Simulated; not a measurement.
# The substitutional impurity In_Ga in GaN (F-43m) at charge +1, part 2 of 2

How does the lattice of GaN (F-43m) respond to In_Ga at charge +1, and which states lie at the filling edge? The model is a cell of 54 host atoms with 1 Ga taken out and 1 In put in.

Plane-wave PAW DFT, r2SCAN; relaxation and single points of a defect supercell at fixed charge in a uniform background.

So far: Set-up; Relaxation, r2SCAN.

### 3. Single point on the relaxed structure

Level of this step: plane-wave PAW DFT, r2SCAN; single point of a charged defect supercell on the structure relaxed with r2SCAN; PAW set soft_1.

This run also reports how far each state near the gap is spread, and the spin density at the nuclei.

File qp1_M1.point/input.yaml:

```yaml
crystal:
  checkpoint: "../qp1_M1.relax.run"
  host: checkpoint
total_charge: 1
basis:
  ecutwfc: 500
  xc_grid: 2
hamiltonian:
  xc: r2scan
  pseudopotentials: { kind: paw, paw: { folder: soft_1 } }
kpoints:
  mp_grid: { grid: [2, 2, 2], shift: [0.5, 0.5, 0.5] }
magnetization:
  spin_polarized: true
  initial_magnetization: 1
  spin_locking: { lock_magnetization: hard }
scf:
  occupations: { method: fixed }
  max_iter: 100
output:
  forces: true
  eigenvalues: true
  charged_corrections:
    epsilon: 6.0
    static_epsilon: 10.56
    defect_position: [0.333333, 0.666667, 0.666667]
  eigenstates: { localisation: true }
  populations: true
  efg: {}
  band_densities: [{ bands: [v1, v1] }, { bands: [c1, c1] }]
  write_density: true
  write_potential: true
  volumetric_format: npy
checkpoint:
  read: "../qp1_M1.relax.run"
  write: "../qp1_M1.point.run"
  compress: false
  write_wavefunctions: false
  write_every: 100000
```

Launch:

```sh
dft run input.yaml --threads 4 --pin off --max-ram 7536MiB --backend cpu --events-out ev --progress --plain --runs-dir out
```

Numbers of over 12 decimals in the logs are rounded to 6 here.

Output:

```text
[...]
crystal.checkpoint: the structure is that of <dir>, a `relax` run, at its step 7: its result, under r2scan at a charge of 1 e; 54 atoms read, 0 with a starting moment; crystal.structure_sha256 for this input is
In: output.efg is read without spin–orbit coupling, which moves field gradients at and beside such atoms by some per cent and up to a factor of two; PAW files take it under magnetization.noncollinear and magnetization.spin_orbit
[...]
Crystal: 54 atoms, lattice volume = 614.353 Å³
Basis set: ecut = 500 eV, 15593 PW (Γ), exchange–correlation on 144×144×144 points (8 copies of the dense FFT grid, shifted against one another)
Bands: 297, of which v1, the nominal top of the filled ones, is band 243 counted from 1 (242 counted from 0)
Symmetry: 1 space group operations
[...]
k-points: 4 of 8 (time reversal used)
[...]
Stability of the state it starts from, as read at its close in the collinear treatment: not read, because the mixer in use, unlike msr1, does not test its closes by its own steps (another_mixer); its run was given moments
Starting moments: Σ|m| = 1 μB on 54 of 54 sites; this step starts from the density that it was given
[...]
SCF iter   1: F=—  HF=-114591.572215 eV  |F-HF|=—  |Δ(HF+E_count)|=         —  Δρ=1.01e-6 (↑9.88e-7 ↓1.01e-6)  dr2=2.03e-8  dr2_τ=8.91e-11  dr2_m=1.22e-11  M=1.000 μB ∫|m|=1.246 μB  β_m=1.20  ethr=1.32e-11  ⟨swp⟩=3.0  Hψ=5850  notcnv=0
[...]
SCF iter   2: F=-114591.572215 eV  HF=-114591.572215 eV  |F-HF|=3.52e-9  |Δ(HF+E_count)|=   4.82e-9  Δρ=7.67e-7 (↑7.56e-7 ↓7.67e-7)  dr2=1.23e-8  dr2_τ=5.01e-11  dr2_m=4.23e-12  M=1.000 μB ∫|m|=1.246 μB  ethr=4.18e-12  ⟨swp⟩=5.0  Hψ=10153  notcnv=0
SCF 1 converged in 2 iterations: F = -114591.572215 eV  dr2 = 1.23e-8
[...]
this state was not tested for a lower state beside it, because the mixer in use, unlike msr1, does not test its closes by its own steps (another_mixer; see scf.mixing.algorithm and scf.lower_state_search)
SCF converged after 2 iterations
Magnetization: 1.0000 μB (243.0000 up, 242.0000 down)
Absolute magnetization: 1.2474 μB (∫|ρ↑−ρ↓|, with the PAW one-centre terms)
[...]
Per-site moments (μB) at R_I (Å): [(0.000787557, 0.802331), (0.026606, 0.802331), (0.000783936, 0.802716), [... 51 left out ...]
Free energy (F): -114591.572215 eV
[...]
Internal energy: -114591.572215 eV  (E = F + TS)
E sigma→0 (E₀):  -114591.572215 eV
Fermi energy:    9.587331 (↑ 9.502913, ↓ 9.587331) eV
[...]
--- Forces (eV/Å), atoms counted from 1 ---
  atom   1  Ga    -0.00021190     0.00038086    -0.00000560
  atom   2  N      0.00029763    -0.00035814     0.00006426
  [... 10 atoms left out ...]
  atom  13  Ga     0.00021594     0.00018569    -0.00002811
  [... 4 atoms left out ...]
  atom  18  N      0.00019943    -0.00069512    -0.00069649
  [... 6 atoms left out ...]
  atom  25  Ga    -0.00022825     0.00023034    -0.00015531
  [... 3 atoms left out ...]
  atom  29  Ga    -0.00010023    -0.00027314     0.00009604
  atom  30  N     -0.00011585     0.00012606    -0.00021376
  atom  31  Ga     0.00031158     0.00034026    -0.00004218
  [... 2 atoms left out ...]
  atom  34  N     -0.00019785    -0.00042528     0.00017992
  atom  35  In    -0.00007551     0.00086543     0.00057347
  atom  36  N     -0.00009081    -0.00001806    -0.00013001
  [... 10 atoms left out ...]
  atom  47  Ga    -0.00031251     0.00030815     0.00017942
  [... 7 atoms left out ...]
  max |Σ_I F_I| component: 4.91e-3 eV/Å
--- PAW observables at the nuclei: V_zz in 10²¹ V/m², potentials from the cell's mean, atoms counted from 1 ---
  [... 24 lines on atoms farther from the defect left out ...]
  atom  13  Ga V_zz =    -1.233760   η = 0.3575   by run symmetry: allowed
            electrostatic potential = -4135.509301 V   contact ρ = 191345.148091 e/Å³   contact ρ_s (e/Å³): all electrons -0.328250, valence -0.324916
  [... 8 lines on atoms farther from the defect left out ...]
  atom  18  N  V_zz =    -0.467411   η = 0.8674   by run symmetry: allowed
[...]
atom  25  Ga V_zz =    -1.280799   η = 0.1645   by run symmetry: allowed
[...]
atom  29  Ga V_zz =    -1.153788   η = 0.9721   by run symmetry: allowed
[...]
atom  30  N  V_zz =    -0.491306   η = 0.9426   by run symmetry: allowed
[...]
atom  31  Ga V_zz =    -1.365794   η = 0.7111   by run symmetry: allowed
[...]
atom  34  N  V_zz =    -0.481963   η = 0.9562   by run symmetry: allowed
[...]
atom  35  In V_zz =    -1.881410   η = 0.5027   by run symmetry: allowed
[...]
atom  36  N  V_zz =    -1.029122   η = 0.3157   by run symmetry: allowed
[...]
atom  47  Ga V_zz =    -1.274515   η = 0.2417   by run symmetry: allowed
[...]
--- Charged-cell corrections in eV (Makov–Payne, q = +1.000 e, ε = 6.000 of the electrons, 10.560 with the ions) ---
[...]
E_corr1          = +0.407697  (monopole, q²α_M/2εL)
  F Makov-Payne    = n/a  (the rows are of the electrons' constant alone; dft place-levels tells what screens the charge)
[...]
--- Band table (eV; the first three rows and the last of 8) ---
[...]
[... further k-points left out ...]
--- Löwdin populations: 54 sites ---
  site symbol       q [e]    m [muB]
     0     Ga     12.1488    -0.0051
     1      N      5.7866     0.0351
  [... 10 atoms left out ...]
    12     Ga     12.1526    -0.0075
  [... 4 atoms left out ...]
    17      N      5.8043     0.0797
  [... 6 atoms left out ...]
    24     Ga     12.1523    -0.0068
  [... 3 atoms left out ...]
    28     Ga     12.1523    -0.0068
    29      N      5.8071     0.0702
    30     Ga     12.1523    -0.0061
  [... 2 atoms left out ...]
    33      N      5.8064     0.0725
    34     In     11.9713    -0.0053
    35      N      5.8129     0.0501
  [... 10 atoms left out ...]
    46     Ga     12.1525    -0.0070
  [... 7 atoms left out ...]
  spilling = 0.001656 (of n_electrons = 485.000000)
--- Band densities, each state counted as filled ---
  window                                       electrons  max residual (eV)  cut levels
  bands: [v1, v1]                    1.000000 + 1.000000             1.0e-5           0
  bands: [c1, c1]                    1.000000 + 1.000000             1.1e-5           0
```

Wall time 2.1 min (4 threads of Arm Neoverse V1, shared host); peak memory 4.8 GiB; 7.9 min of CPU time.

From eigenstates.tsv, first k-point; energies on the run's zero. The participation number counts the atoms that a state is spread over, of 54; bands count from 0.

```
spin  band  energy (eV)  occupation  participation  largest share on  share
down   236        8.869        1.00           18.0               N36   0.16
down   237        8.914        1.00           29.0               N16   0.07
down   238        8.924        1.00           28.6               N18   0.08
down   239        9.138        1.00           30.3               N30   0.08
down   240        9.155        1.00           30.5               N18   0.08
down   241        9.587        1.00           32.8               N30   0.06
down   242        9.606        0.00           32.6               N18   0.07
down   243       12.408        0.00           52.7              In35   0.03
down   244       14.098        0.00           43.1              In35   0.07
down   245       14.212        0.00           50.7              In35   0.04
down   246       14.288        0.00           50.3              Ga15   0.03
  up   237        8.834        1.00           21.4               N36   0.13
  up   238        8.835        1.00           26.8               N30   0.09
  up   239        9.038        1.00           32.6               N18   0.07
  up   240        9.055        1.00           32.1               N30   0.07
  up   241        9.484        1.00           34.9               N18   0.05
  up   242        9.503        1.00           34.6               N30   0.05
  up   243       12.381        0.00           52.7              In35   0.03
  up   244       14.077        0.00           41.3              In35   0.07
  up   245       14.201        0.00           50.6              In35   0.03
  up   246       14.283        0.00           50.2              Ga53   0.03
  up   247       14.284        0.00           50.2              Ga15   0.03
```

Valence electrons by atom (Löwdin), nearest atoms first, with the excess over far atoms of the same element, which can also hold differences between inequivalent host sites (the log counts sites from 0):

```
atom  distance from the centre (Å)  electrons  excess
In35                          0.00     11.971       -
 N36                          2.09      5.813   0.026
 N30                          2.09      5.807   0.020
 N34                          2.10      5.806   0.020
 N18                          2.10      5.804   0.017
Ga25                          3.21     12.152   0.005
Ga47                          3.21     12.152   0.005
Ga29                          3.21     12.152   0.005
```

The largest moments in the atoms' spheres: N18 0.06, N34 0.05, N30 0.05, N50 0.05, N42 0.05, N20 0.04 μB.

Contact couplings A = (2/3) μ0 ge μB gN μN ρs / (2S h), for each element's most abundant magnetic isotope:

```
atom  isotope  distance from the centre (Å)  contact spin density (e/Å³)  A (MHz)
In35    115In                          0.00                        -1.01   -147.9
Ga13     69Ga                          3.21                       -0.328    -52.3
 Ga5     69Ga                          3.21                       -0.324    -51.6
Ga51     69Ga                          3.21                       -0.318    -50.6
Ga47     69Ga                          3.21                       -0.310    -49.4
Ga17     69Ga                          3.21                       -0.302    -48.1
Ga21     69Ga                          3.21                       -0.299    -47.7
Ga25     69Ga                          3.21                       -0.296    -47.2
Ga33     69Ga                          3.21                       -0.287    -45.7
Ga49     69Ga                          5.51                       -0.285    -45.4
```

Spin density in the ac plane at fractional y = 0.667, through the centre, with atoms of Ga and In within 0.45 Å of it.

Ten even steps from '_' (-0.17 × 1e-2 e/Å³) to '@' (1.42 × 1e-2 e/Å³), each cell a mean:
```
++--..__....____..==--..__....____..++--..__....____..
______________________________________________________
......____________....::....________........________..
::----::....______..::==--::..____..::----::....____..
..::++##==....______..==**++::..____..::++**==..______
__..==@@%%--....::..__..==##==..______..::**##--..____
..__..==**--..::==::____..----....::..____::++==....::
%%..__..::::__::****--..__........++%%::__..::::....##
**--..__..______::++++--..________..++--..____..____::
__....____________..::::..____________....____________
........____________........________........__________
..::--::....____..::====--..______....::--::....____..
..::--==::..______..==##**--..______..::====::..______
__..::==++::..______..--**++::..______..::++++::..____
..__..::==--....::..__..--++==....::..__..::==--....::
**..__..::::....**%%..__..----....**@@::__....::....==
==::..__....____::**--____......__..##==..____..____..
__..________________..________________..______________
........__________........__________........__________
..::--::....____....--==--....____..::====::..______..
..::====--..______..::++**--..______..--++++--..______
__..::++++::..________::****--..______..::**##--..____
..__..::==--....--..__..--++--....::..__..--**==....--
@@::__....::....++%%::__..::::....**%%::__..::::....%%
```
Columns run along a (9.5 Å), rows up along c (9.5 Å). Atoms in or near the plane, at fractional coordinates: Ga at (0.00, 0.00), Ga at (0.00, 0.33), Ga at (0.00, 0.67), Ga at (0.33, 0.00), Ga at (0.33, 0.33), In at (0.33, 0.67), Ga at (0.67, 0.00), Ga at (0.67, 0.33), Ga at (0.67, 0.67).

Valence density in the ac plane at fractional y = 0.667, through the centre, with atoms of Ga and In within 0.45 Å of it. It is the smooth field of the valence electrons, not physical close to the nuclei.

Ten steps, logarithmic in the rise over the least value, from '0' (0 e/Å³) to '9' (36 e/Å³), each cell a mean:
```
873100025873100026973100026
332000001332100001342100001
111100000111100000111100000
122100000112110000112110000
122210010112221000122211000
122221233212221122112221122
521111356531111246522221246
962111256753111148962111159
973000135664100025873100026
332100012443100001342100001
111100000121100000111100000
112110000011100000112110000
122211000112210000122211000
112221111112221112112221122
521221246522221246521221246
962111159962111148962111149
973100026973100026973100026
342100001442100001342100001
111100000111100000111100000
112110000112110000112110000
122211000122211000122211000
112221122112221122112221122
521221247521221246521221247
962111149962111159962111159
```
Columns run along a (9.5 Å), rows up along c (9.5 Å). Atoms in or near the plane, at fractional coordinates: Ga at (0.00, 0.00), Ga at (0.00, 0.33), Ga at (0.00, 0.67), Ga at (0.33, 0.00), Ga at (0.33, 0.33), In at (0.33, 0.67), Ga at (0.67, 0.00), Ga at (0.67, 0.33), Ga at (0.67, 0.67).

Electrostatic potential energy in the ac plane at fractional y = 0.667, through the centre, with atoms of Ga and In within 0.45 Å of it. With pseudopotentials it is smooth inside the atoms' cores, unlike the true potential.

Ten even steps from '_' (-12 eV) to '@' (50 eV), each cell a mean:
```
@@%%--::------::**@@%%--::------::**@@%%--::------::**
--==::::--------::--==::::--------::--==::::--------::
::::::------------::::::------==----::::::------==----
------------------------------------------------------
----::------::::::----::::--------------::::----------
::--::::--::..____..::--::::--::::::::--::..::--::::::
++::------::__________::------::==##**::::------::++##
@@**::------..__________::----::==@@@@##::------::++@@
@@%%--::----::__________..------::**@@%%--::------::**
====::::------::________..--------::--==::::------::::
::::::------------......::----------::::::------------
------------------------------------------------------
----::::--------------------------------::::----------
::--::..::--::::::::--::::----::::::::--::..::--::::::
++::::------::==##++::::------::==##++::::------::++##
@@**::------::++@@@@**::------::==@@@@**::------::++@@
@@%%--::------::**@@%%--::------::**@@%%--::------::**
--==::::------::::====::::--------::====--::--------::
::::::------------::::::------==----::::::::----------
------------------------------------------------------
----::::------::------::::--------------::::------::--
::--::..::--::::::::--::..::--::::::::--::..::--::::::
**::::------::++%%**::::------::++##++::::------::++%%
@@**::------::==@@@@##::------::++@@@@**::------::++@@
```
Columns run along a (9.5 Å; values clipped at the 3rd and 97th percentile), rows up along c (9.5 Å). Atoms in or near the plane, at fractional coordinates: Ga at (0.00, 0.00), Ga at (0.00, 0.33), Ga at (0.00, 0.67), Ga at (0.33, 0.00), Ga at (0.33, 0.33), In at (0.33, 0.67), Ga at (0.67, 0.00), Ga at (0.67, 0.33), Ga at (0.67, 0.67).

From the caveats of place-levels on the r2SCAN run of this state at a 2×2×2 shifted mesh, each cut to its opening words:

- charge +1 (1 μB): it parts from the run at its places by a charge that spreads by about 2.7 Å along one vector (1.3 Å or more is wide), by its potential at epsilon 6, taken for [...]
- charge +1 (1 μB): a band-filling correction moves a carrier to the host's band edge, which changes its energy by -0.271 eV
- charge +1 (1 μB): its alignment with the host at atomic sites is doubtful: the mean over the far sites moves by +0.0511 eV from their farther parts to their nearer, more than [...]
- charge +1 (1 μB): filled levels lie above empty ones at the fixed electron count
- charge +1 (1 μB): flagged: stability check not made

### 4. Summary of results

| Quantity | Value |
| --- | --- |
| charge | +1 |
| total moment | 1.00 μB, locked in the input |
| energy gained in the first finished relaxation of this state as set up | 2.46 eV, from the randomly displaced start |
| largest displacement from the ideal sites | 0.15 Å |
| neighbours of In35 | N 2.09, N 2.10, N 2.10, N 2.10, Ga 3.21, Ga 3.21, Ga 3.21, Ga 3.21, Ga 3.21, Ga 3.21, Ga 3.21, Ga 3.21, Ga 3.21, Ga 3.21 Å |
| move of In35 off its site | 0.00 Å |
| states at the filling edge | highest filled above lowest empty |
| largest moment in an atom's sphere | 0.06 μB on N18; 1 other comes within a tenth of that |

**Reading.** At charge +1 the cell relaxes by 2.46 eV from its start (a figure that depends in part on that start) in its first finished relaxation; after the last one (r2SCAN) atoms stand up to 0.15 Å from the ideal sites. place-levels (r2SCAN) holds charge +1 at 1 μB, and puts (+1/0) at -0.01 eV (with band filling) above the valence top, with a gap of 2.17 eV. The energy fell by 2.460 eV from the randomly displaced start; against the sites as typed, N18 ends farthest off, by 0.15 Å, once the mean shift is taken out. Against a neutral run at the same places, place-levels reads the difference in charge as wide (2.68 Å where it is widest against the cell, wide from 1.35 Å); the carrier so read can be that of either run. Under r2SCAN at a 2×2×2 shifted mesh, the highest filled level lies above the lowest empty one, over k-points or spin channels, which fixed occupations don't describe. Under r2SCAN at a 2×2×2 shifted mesh, the place-levels run that reads this state adds a band-filling term of -0.27 eV, which it does where it finds carriers beyond a band edge of the host. Under r2SCAN the spin or a carrier reads as spread out; as far as it is, those hyperfine couplings shrink as the cell grows and aren't those of a centre alone. What this leaves open: r2SCAN makes the gap too small and tends to spread out bound carriers; spin–orbit coupling, which can matter with heavy atoms, is left out.

[Logs are printed without paths, hosts, clocks, repeated set-up lines and the standing remarks that a program may print on its own settings, such as how far it seeks lower states.]

[Hosts, paths, dates, database ids (printed as entryN), source tags and the programs' standing remarks are cut or masked in the printed files.]

[A defect's name tells the site on which it was built; relaxed atoms can leave that site.]

[For some hosts the program warned that the k-mesh of the response run may be too coarse for force constants and the static dielectric constant; such warnings are not shown here.]
